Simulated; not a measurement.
# BeH2 (Ibam): Be_H (site 2), q = +2, part 2 of 2

One charge state (+2) of a antisite in BeH2 (Ibam), run in a cell of 72 host atoms with 1 H taken out and 1 Be put in.

Plane-wave PAW DFT, PBEsol; relaxation and single points of a defect supercell at fixed charge in a uniform background.

So far: Starting point; Relaxation, PBEsol.

### Step 2. Relaxation, PBEsol (continued)

Level of this step: plane-wave PAW DFT, PBEsol; relaxation of all atoms of a defect supercell at fixed charge in a uniform background.

Step by step:

```
step  energy less that of the first step (eV)  largest force component (eV/Å)
   1                                   0.0000                         13.3093
   2                                  -4.3952                          7.5135
   3                                  -6.5949                          4.3387
   4                                  -7.7722                          2.7363
   5                                  -8.4908                          1.9335
   6                                  -8.9840                          1.4488
   7                                  -9.3372                          1.0103
   8                                  -9.5781                          0.4461
   9                                  -9.6544                          0.1807
  10                                  -9.6018                          0.3308
  11                                  -9.6828                          0.0915
  12                                  -9.6986                          0.0773
  13                                  -9.7189                          0.0529
  14                                  -9.7185                          0.1819
  15                                  -9.7269                          0.0377
  16                                  -9.7278                          0.0121
  17                                  -9.7278                          0.0121
```

Relaxation steps 10, 14 were tried and not accepted.

The atoms that moved most (Å, from the sites as typed, ahead of the random displacement, the mean shift of all atoms taken out):

```
atom      dx      dy      dz  length
Be55   1.106   1.694   0.006   2.024
 H30  -0.097  -0.190  -0.106   0.238
 H67   0.112   0.107   0.116   0.193
 Be4  -0.003  -0.157   0.083   0.177
 H51  -0.008  -0.025   0.169   0.171
 H33  -0.106   0.122   0.053   0.170
 H42   0.001  -0.025  -0.166   0.168
 H66  -0.011   0.154   0.051   0.163
```

The largest force component ends at 0.0121 eV/Å, within the tolerance of 0.02 eV/Å. The energy fell by 9.73 eV, counted from the randomly displaced start.

Neighbours of Be55 at the end:

```
atom  distance (Å)
 H58         1.602
 H39         1.605
 H33         1.607
 H64         1.610
 H46         1.621
Be12         2.215
Be21         2.219
Be10         2.759
 Be2         2.767
 Be5         2.787
```

### Step 3. Single point

Defect states can disperse in a cell of this size, so the energy is taken again at a 2×2×2 shifted mesh, on the relaxed structure. This run also reports how far each state near the gap is spread, and the spin density at the nuclei.

The sampling is now a 2×2×2 shifted mesh.

qp2_M1.point/input.yaml

```yaml
crystal:
  checkpoint: "../qp2_M1.relax.run"
  host: checkpoint
total_charge: 2
basis:
  ecutwfc: 420
  xc_grid: 2
hamiltonian:
  xc: pbesol
kpoints:
  mp_grid: { grid: [2, 2, 2], shift: [0.5, 0.5, 0.5] }
magnetization:
  spin_polarized: true
  initial_magnetization: 1
  spin_locking: { lock_magnetization: hard }
scf:
  occupations: { method: fermi_dirac, width: 0.01 }
  max_iter: 80
output:
  forces: true
  eigenvalues: true
  charged_corrections:
    epsilon: [3.63, 3.74, 3.59]
    static_epsilon: [4.37, 5.16, 5.26]
    defect_position: [0.53931, 0.46069, 0.280419]
  eigenstates: { localisation: true }
  populations: true
  efg: {}
checkpoint:
  read: "../qp2_M1.relax.run"
  write: "../qp2_M1.point.run"
  compress: false
  write_wavefunctions: false
  write_every: 100000
```

On the command line:

```console
dft run input.yaml --threads 4 --pin off --max-ram 7536MiB --backend cpu --events-out ev --progress --plain --runs-dir out
```

Numbers of over 12 decimals in the logs are rounded to 6 here.

What it wrote:

```text
[...]
crystal.checkpoint: the structure is that of <dir>, a `relax` run, at its step 17: its result, under pbesol at a charge of 2 e; 72 atoms read, 0 with a starting moment; crystal.structure_sha256 for this input is
[...]
Crystal: 72 atoms, lattice volume = 527.207 Å³
Basis set: ecut = 420 eV, 10305 PW (Γ), exchange–correlation on 160×120×144 points (8 copies of the dense FFT grid, shifted against one another)
Bands: 120, of which v1, the nominal top of the filled ones, is band 48 counted from 1 (47 counted from 0)
Symmetry: 1 space group operations
[...]
k-points: 4 of 8 (time reversal used)
[...]
Starting moments: Σ|m| = 1 μB on 72 of 72 sites; this step starts from the density that it was given
[...]
SCF iter   6: F=-2997.889359 eV  HF=-2997.889359 eV  |F-HF|=3.86e-10  |Δ(HF+E_count)|=   1.97e-8  Δρ=1.62e-7 (↑1.62e-7 ↓1.61e-7)  dr2=8.62e-10  dr2_m=2.00e-11  M=1.000 μB ∫|m|=1.056 μB  ethr=1.38e-11  ⟨swp⟩=2.0  Hψ=1372  notcnv=0
SCF 1 converged in 6 iterations: F = -2997.889359 eV  dr2 = 8.62e-10
[...]
SCF converged after 6 iterations
Stability checked in part: among states of this total moment the steps that led to this state did not find it unstable. No probe was made; neither looks for a lower state of another moment (fixed_total_moment; see scf.lower_state_search)
Magnetization: 1.0000 μB (48.0000 up, 47.0000 down)
Absolute magnetization: 1.0566 μB (∫|ρ↑−ρ↓|, with the PAW one-centre terms)
[...]
Per-site moments (μB) at R_I (Å): [(0.00234492, 0.589597), (0.00182882, 0.585518), (8.51665141019455e-5, 0.588751), [... 69 left out ...]
Free energy (F): -2997.889359 eV
[...]
Internal energy: -2997.889359 eV  (E = F + TS)
E sigma→0 (E₀):  -2997.889359 eV
Fermi energy:    1.602239 (↑ 2.482355, ↓ 0.630873) eV
[...]
--- Forces (eV/Å), atoms counted from 1 ---
  atom   1  Be    -0.01163084     0.00104154    -0.00564484
  atom   2  Be    -0.00940664     0.00386152     0.02667348
  [... 11 atoms left out ...]
  atom  14  Be    -0.00804216     0.07787313    -0.02148111
  [... 8 atoms left out ...]
  atom  23  Be     0.00501578    -0.03972833    -0.00978908
  [... 11 atoms left out ...]
  atom  35  H     -0.02714389    -0.00849484    -0.00174293
  [... 5 atoms left out ...]
  atom  41  H     -0.00122041     0.00040023     0.00005582
  [... 1 atom left out ...]
  atom  43  H     -0.00065523    -0.00610203     0.00869096
  [... 11 atoms left out ...]
  atom  55  Be     0.01149217    -0.02541153    -0.00845147
  [... 2 atoms left out ...]
  atom  58  H     -0.01456739    -0.01980772     0.01630039
  [... 1 atom left out ...]
  atom  60  H     -0.02951824    -0.00151426     0.01330733
  [... 5 atoms left out ...]
  atom  66  H     -0.01631982    -0.03294159     0.02715967
  [... 3 atoms left out ...]
  atom  70  H      0.00241170    -0.01631355    -0.00850071
  [... 2 atoms left out ...]
  max |Σ_I F_I| component: 5.81e-6 eV/Å
--- PAW observables at the nuclei: V_zz in 10²¹ V/m², potentials from the cell's mean, atoms counted from 1 ---
  [... 26 lines on atoms farther from the defect left out ...]
  atom  14  Be V_zz =    +0.687917   η = 0.4804   by run symmetry: allowed
            electrostatic potential = -236.010995 V   contact ρ = 235.917393 e/Å³   contact ρ_s (e/Å³): all electrons +0.122500, valence +0.184614
  [... 16 lines on atoms farther from the defect left out ...]
  atom  23  Be V_zz =    +0.555903   η = 0.1161   by run symmetry: allowed
[...]
atom  35  H  V_zz =    +1.369729   η = 0.4038   by run symmetry: allowed
[...]
atom  41  H  V_zz =    +1.339337   η = 0.4402   by run symmetry: allowed
[...]
atom  43  H  V_zz =    +1.152966   η = 0.5511   by run symmetry: allowed
[...]
atom  55  Be V_zz =    -0.249179   η = 0.9179   by run symmetry: allowed
[...]
atom  58  H  V_zz =    -0.650631   η = 0.6196   by run symmetry: allowed
[...]
atom  60  H  V_zz =    +1.377545   η = 0.4029   by run symmetry: allowed
[...]
atom  66  H  V_zz =    +1.073358   η = 0.6286   by run symmetry: allowed
[...]
atom  70  H  V_zz =    +1.080162   η = 0.6070   by run symmetry: allowed
[...]
F Makov-Payne    = n/a  (the rows are of the electrons' constant alone; dft place-levels tells what screens the charge)
[...]
--- Band table (eV; the first three rows and the last of 8) ---
[...]
[... further k-points left out ...]
--- Löwdin populations: 72 sites ---
  site symbol       q [e]    m [muB]
     0     Be      0.5881     0.0099
     1     Be      0.5901     0.0042
  [... 11 atoms left out ...]
    13     Be      0.6976     0.1163
  [... 8 atoms left out ...]
    22     Be      0.7137     0.1634
  [... 11 atoms left out ...]
    34      H      1.5766     0.0325
  [... 5 atoms left out ...]
    40      H      1.5573     0.0205
  [... 1 atom left out ...]
    42      H      1.5622    -0.0000
  [... 11 atoms left out ...]
    54     Be      0.5809     0.0440
  [... 2 atoms left out ...]
    57      H      1.5765     0.0044
  [... 1 atom left out ...]
    59      H      1.5782     0.0306
  [... 5 atoms left out ...]
    65      H      1.5523     0.0016
  [... 3 atoms left out ...]
    69      H      1.5512     0.0006
  [... 2 atoms left out ...]
  spilling = 0.067744 (of n_electrons = 95.000000)
```

Elapsed: 40 s, on 4 threads of Arm Neoverse V1, shared host; peak memory 1.7 GiB; 2.6 min of CPU time.

Reading the cycles: dr2 is the Hartree energy of the density residual (eV), the measure of convergence; HF is the Harris–Foulkes estimate of the energy, which meets the free energy F at convergence.

Under PBEsol at a 2×2×2 shifted mesh the largest force component on this structure is 0.09 eV/Å.

From eigenstates.tsv, first k-point; energies on the run's zero. The participation number counts the atoms that a state is spread over, of 72; bands count from 0.

```
spin  band  energy (eV)  occupation  participation  largest share on  share
down    41       -1.408        1.00           34.1               H57   0.08
down    42       -1.316        1.00           34.6               H54   0.07
down    43       -1.256        1.00           33.2               H47   0.08
down    44       -1.165        1.00           29.7               H59   0.06
down    45       -1.095        1.00           36.7               H45   0.06
down    46       -0.918        1.00           44.2               H63   0.04
down    47        2.061        0.00           13.5              Be23   0.17
down    48        3.905        0.00           28.9              Be55   0.08
down    49        4.274        0.00           35.7              Be55   0.08
down    50        4.411        0.00           28.6              Be55   0.08
down    51        4.666        0.00           56.4               H58   0.04
  up    42       -1.333        1.00           34.4               H54   0.08
  up    43       -1.266        1.00           32.7               H47   0.08
  up    44       -1.177        1.00           29.7               H59   0.07
  up    45       -1.111        1.00           36.2               H45   0.06
  up    46       -0.931        1.00           43.3               H63   0.05
  up    47        1.022        1.00           10.6              Be23   0.21
  up    48        3.825        0.00           33.5              Be55   0.09
  up    49        4.041        0.00           28.6              Be55   0.11
  up    50        4.371        0.00           27.6              Be55   0.08
  up    51        4.606        0.00           54.6               H58   0.04
  up    52        4.825        0.00           54.4               H39   0.04
```

Under PBEsol at the first k-point of a 2×2×2 shifted mesh, the highest filled state is spin up, spread over 11 of 72 atoms, and the lowest empty one, 1.04 eV above it, is spin down, spread over 13 of 72 atoms.

Valence electrons by atom (Löwdin), nearest atoms first, with the excess over far atoms of the same element, which can also hold differences between inequivalent host sites (the log counts sites from 0):

```
atom  distance from the centre (Å)  electrons  excess
Be23                          1.49      0.714   0.135
Be14                          1.55      0.698   0.119
Be55                          2.02      0.581   0.002
 H66                          2.22      1.552  -0.016
 H70                          2.31      1.551  -0.017
 H43                          2.35      1.562  -0.006
 H60                          2.36      1.578   0.010
 H35                          2.37      1.577   0.008
```

The atoms' spheres hold 0.16 of the 1 μB, none over 0.03 μB.

Isotropic hyperfine couplings from the contact spin densities (Fermi contact term with core polarisation, no dipolar part), the largest:

```
atom  isotope  distance from the centre (Å)  contact spin density (e/Å³)  A (MHz)
Be23      9Be                          1.49                        0.228    -21.2
 H46       1H                          3.64                       0.0260     17.2
 H35       1H                          2.37                       0.0254     16.8
 H25       1H                          4.18                       0.0254     16.8
 H29       1H                          4.27                       0.0226     15.0
 H60       1H                          2.36                       0.0218     14.4
 H53       1H                          3.99                       0.0208     13.8
 H64       1H                          2.51                       0.0190     12.6
 H39       1H                          2.52                       0.0187     12.4
 H43       1H                          2.35                      -0.0173    -11.5
```

From the caveats of place-levels on the PBEsol run of this state at a 2×2×2 shifted mesh, each cut to its opening words:

- charge +2 (1 μB): it parts from the run at its places by a charge that spreads by about 1.7 Å along one vector (1.1 Å or more is wide), by its potential at epsilon [3.63, 3.74, [...]
- charge +2 (1 μB): its alignment with the host at atomic sites is doubtful: the mean over the far sites moves by +0.3739 eV from their farther parts to their nearer, more than [...]
- charge +2 (1 μB): its alignment with the host at atomic sites is doubtful: the bonds of the host's hydrogens, which are not read, differ in the charged cell from the host's by [...]
- charge +2 (1 μB): the far atoms show a dipole or second moment of the defect's charge, for which the correction takes or leaves out 0.707 eV: further moments aren't read, and [...]
- charge +2 (1 μB): its sublattices stand up to 0.0808 Å off the host's, which by the two runs' forces adds about +0.01 eV to its energy against the host's, and moves the band [...]
- charge +2 (1 μB): its displacements don't fall off away from the defect: farther atoms stand 0.053 Å off the host's places

### Step 4. Summary of results

* charge: +2
* total moment: 1.00 μB, locked in the input
* energy gained in the first finished relaxation of this state as set up: 9.73 eV, from the randomly displaced start
* largest displacement from the ideal sites: 2.02 Å
* neighbours of Be55: H 1.60, H 1.60, H 1.61, H 1.61, H 1.62, Be 2.21, Be 2.22 Å
* correction by place-levels, image charge and alignment (PBEsol): 1.91 eV
* move of Be55 off its site: 2.02 Å
* highest filled state at the first k-point: spin up, spread over 11 of 72 atoms
* lowest empty state at the first k-point: 1.04 eV above it, spin down, spread over 13 of 72 atoms
* largest contact hyperfine coupling: -21 MHz (9Be, Be23)

At charge +2 the cell relaxes by 9.73 eV from its start (a figure that depends in part on that start) in its first finished relaxation; after the last one (PBEsol) atoms stand up to 2.02 Å from the ideal sites; at the first k-point the highest filled state is spread over 11 of 72 atoms and the lowest empty one lies 1.04 eV above it. place-levels (PBEsol) holds charge +2 at 1 μB, and puts (+2/+1) at 0.34 eV above the valence top, with a gap of 4.83 eV. The energy fell by 9.728 eV from the randomly displaced start; against the sites as typed, Be55 ends farthest off, by 2.02 Å, once the mean shift is taken out. Be55 ends 2.02 Å from where it was put, so the defect's name tells the start alone. Against a neutral run at the same places, place-levels reads the difference in charge as wide (1.68 Å where it is widest against the cell, wide from 1.13 Å); the carrier so read can be that of either run. Limits: the images are only 8.0 Å apart; PBEsol makes the gap too small and tends to spread out bound carriers.

[Logs are printed without paths, hosts, clocks, repeated set-up lines and the standing remarks that a program may print on its own settings, such as how far it seeks lower states.]

[Hosts, paths, dates, database ids (printed as entryN), source tags and the programs' standing remarks are cut or masked in the printed files.]

[A defect's name tells the site on which it was built; relaxed atoms can leave that site.]

[For some hosts the program warned that the k-mesh of the response run may be too coarse for force constants and the static dielectric constant; such warnings are not shown here.]
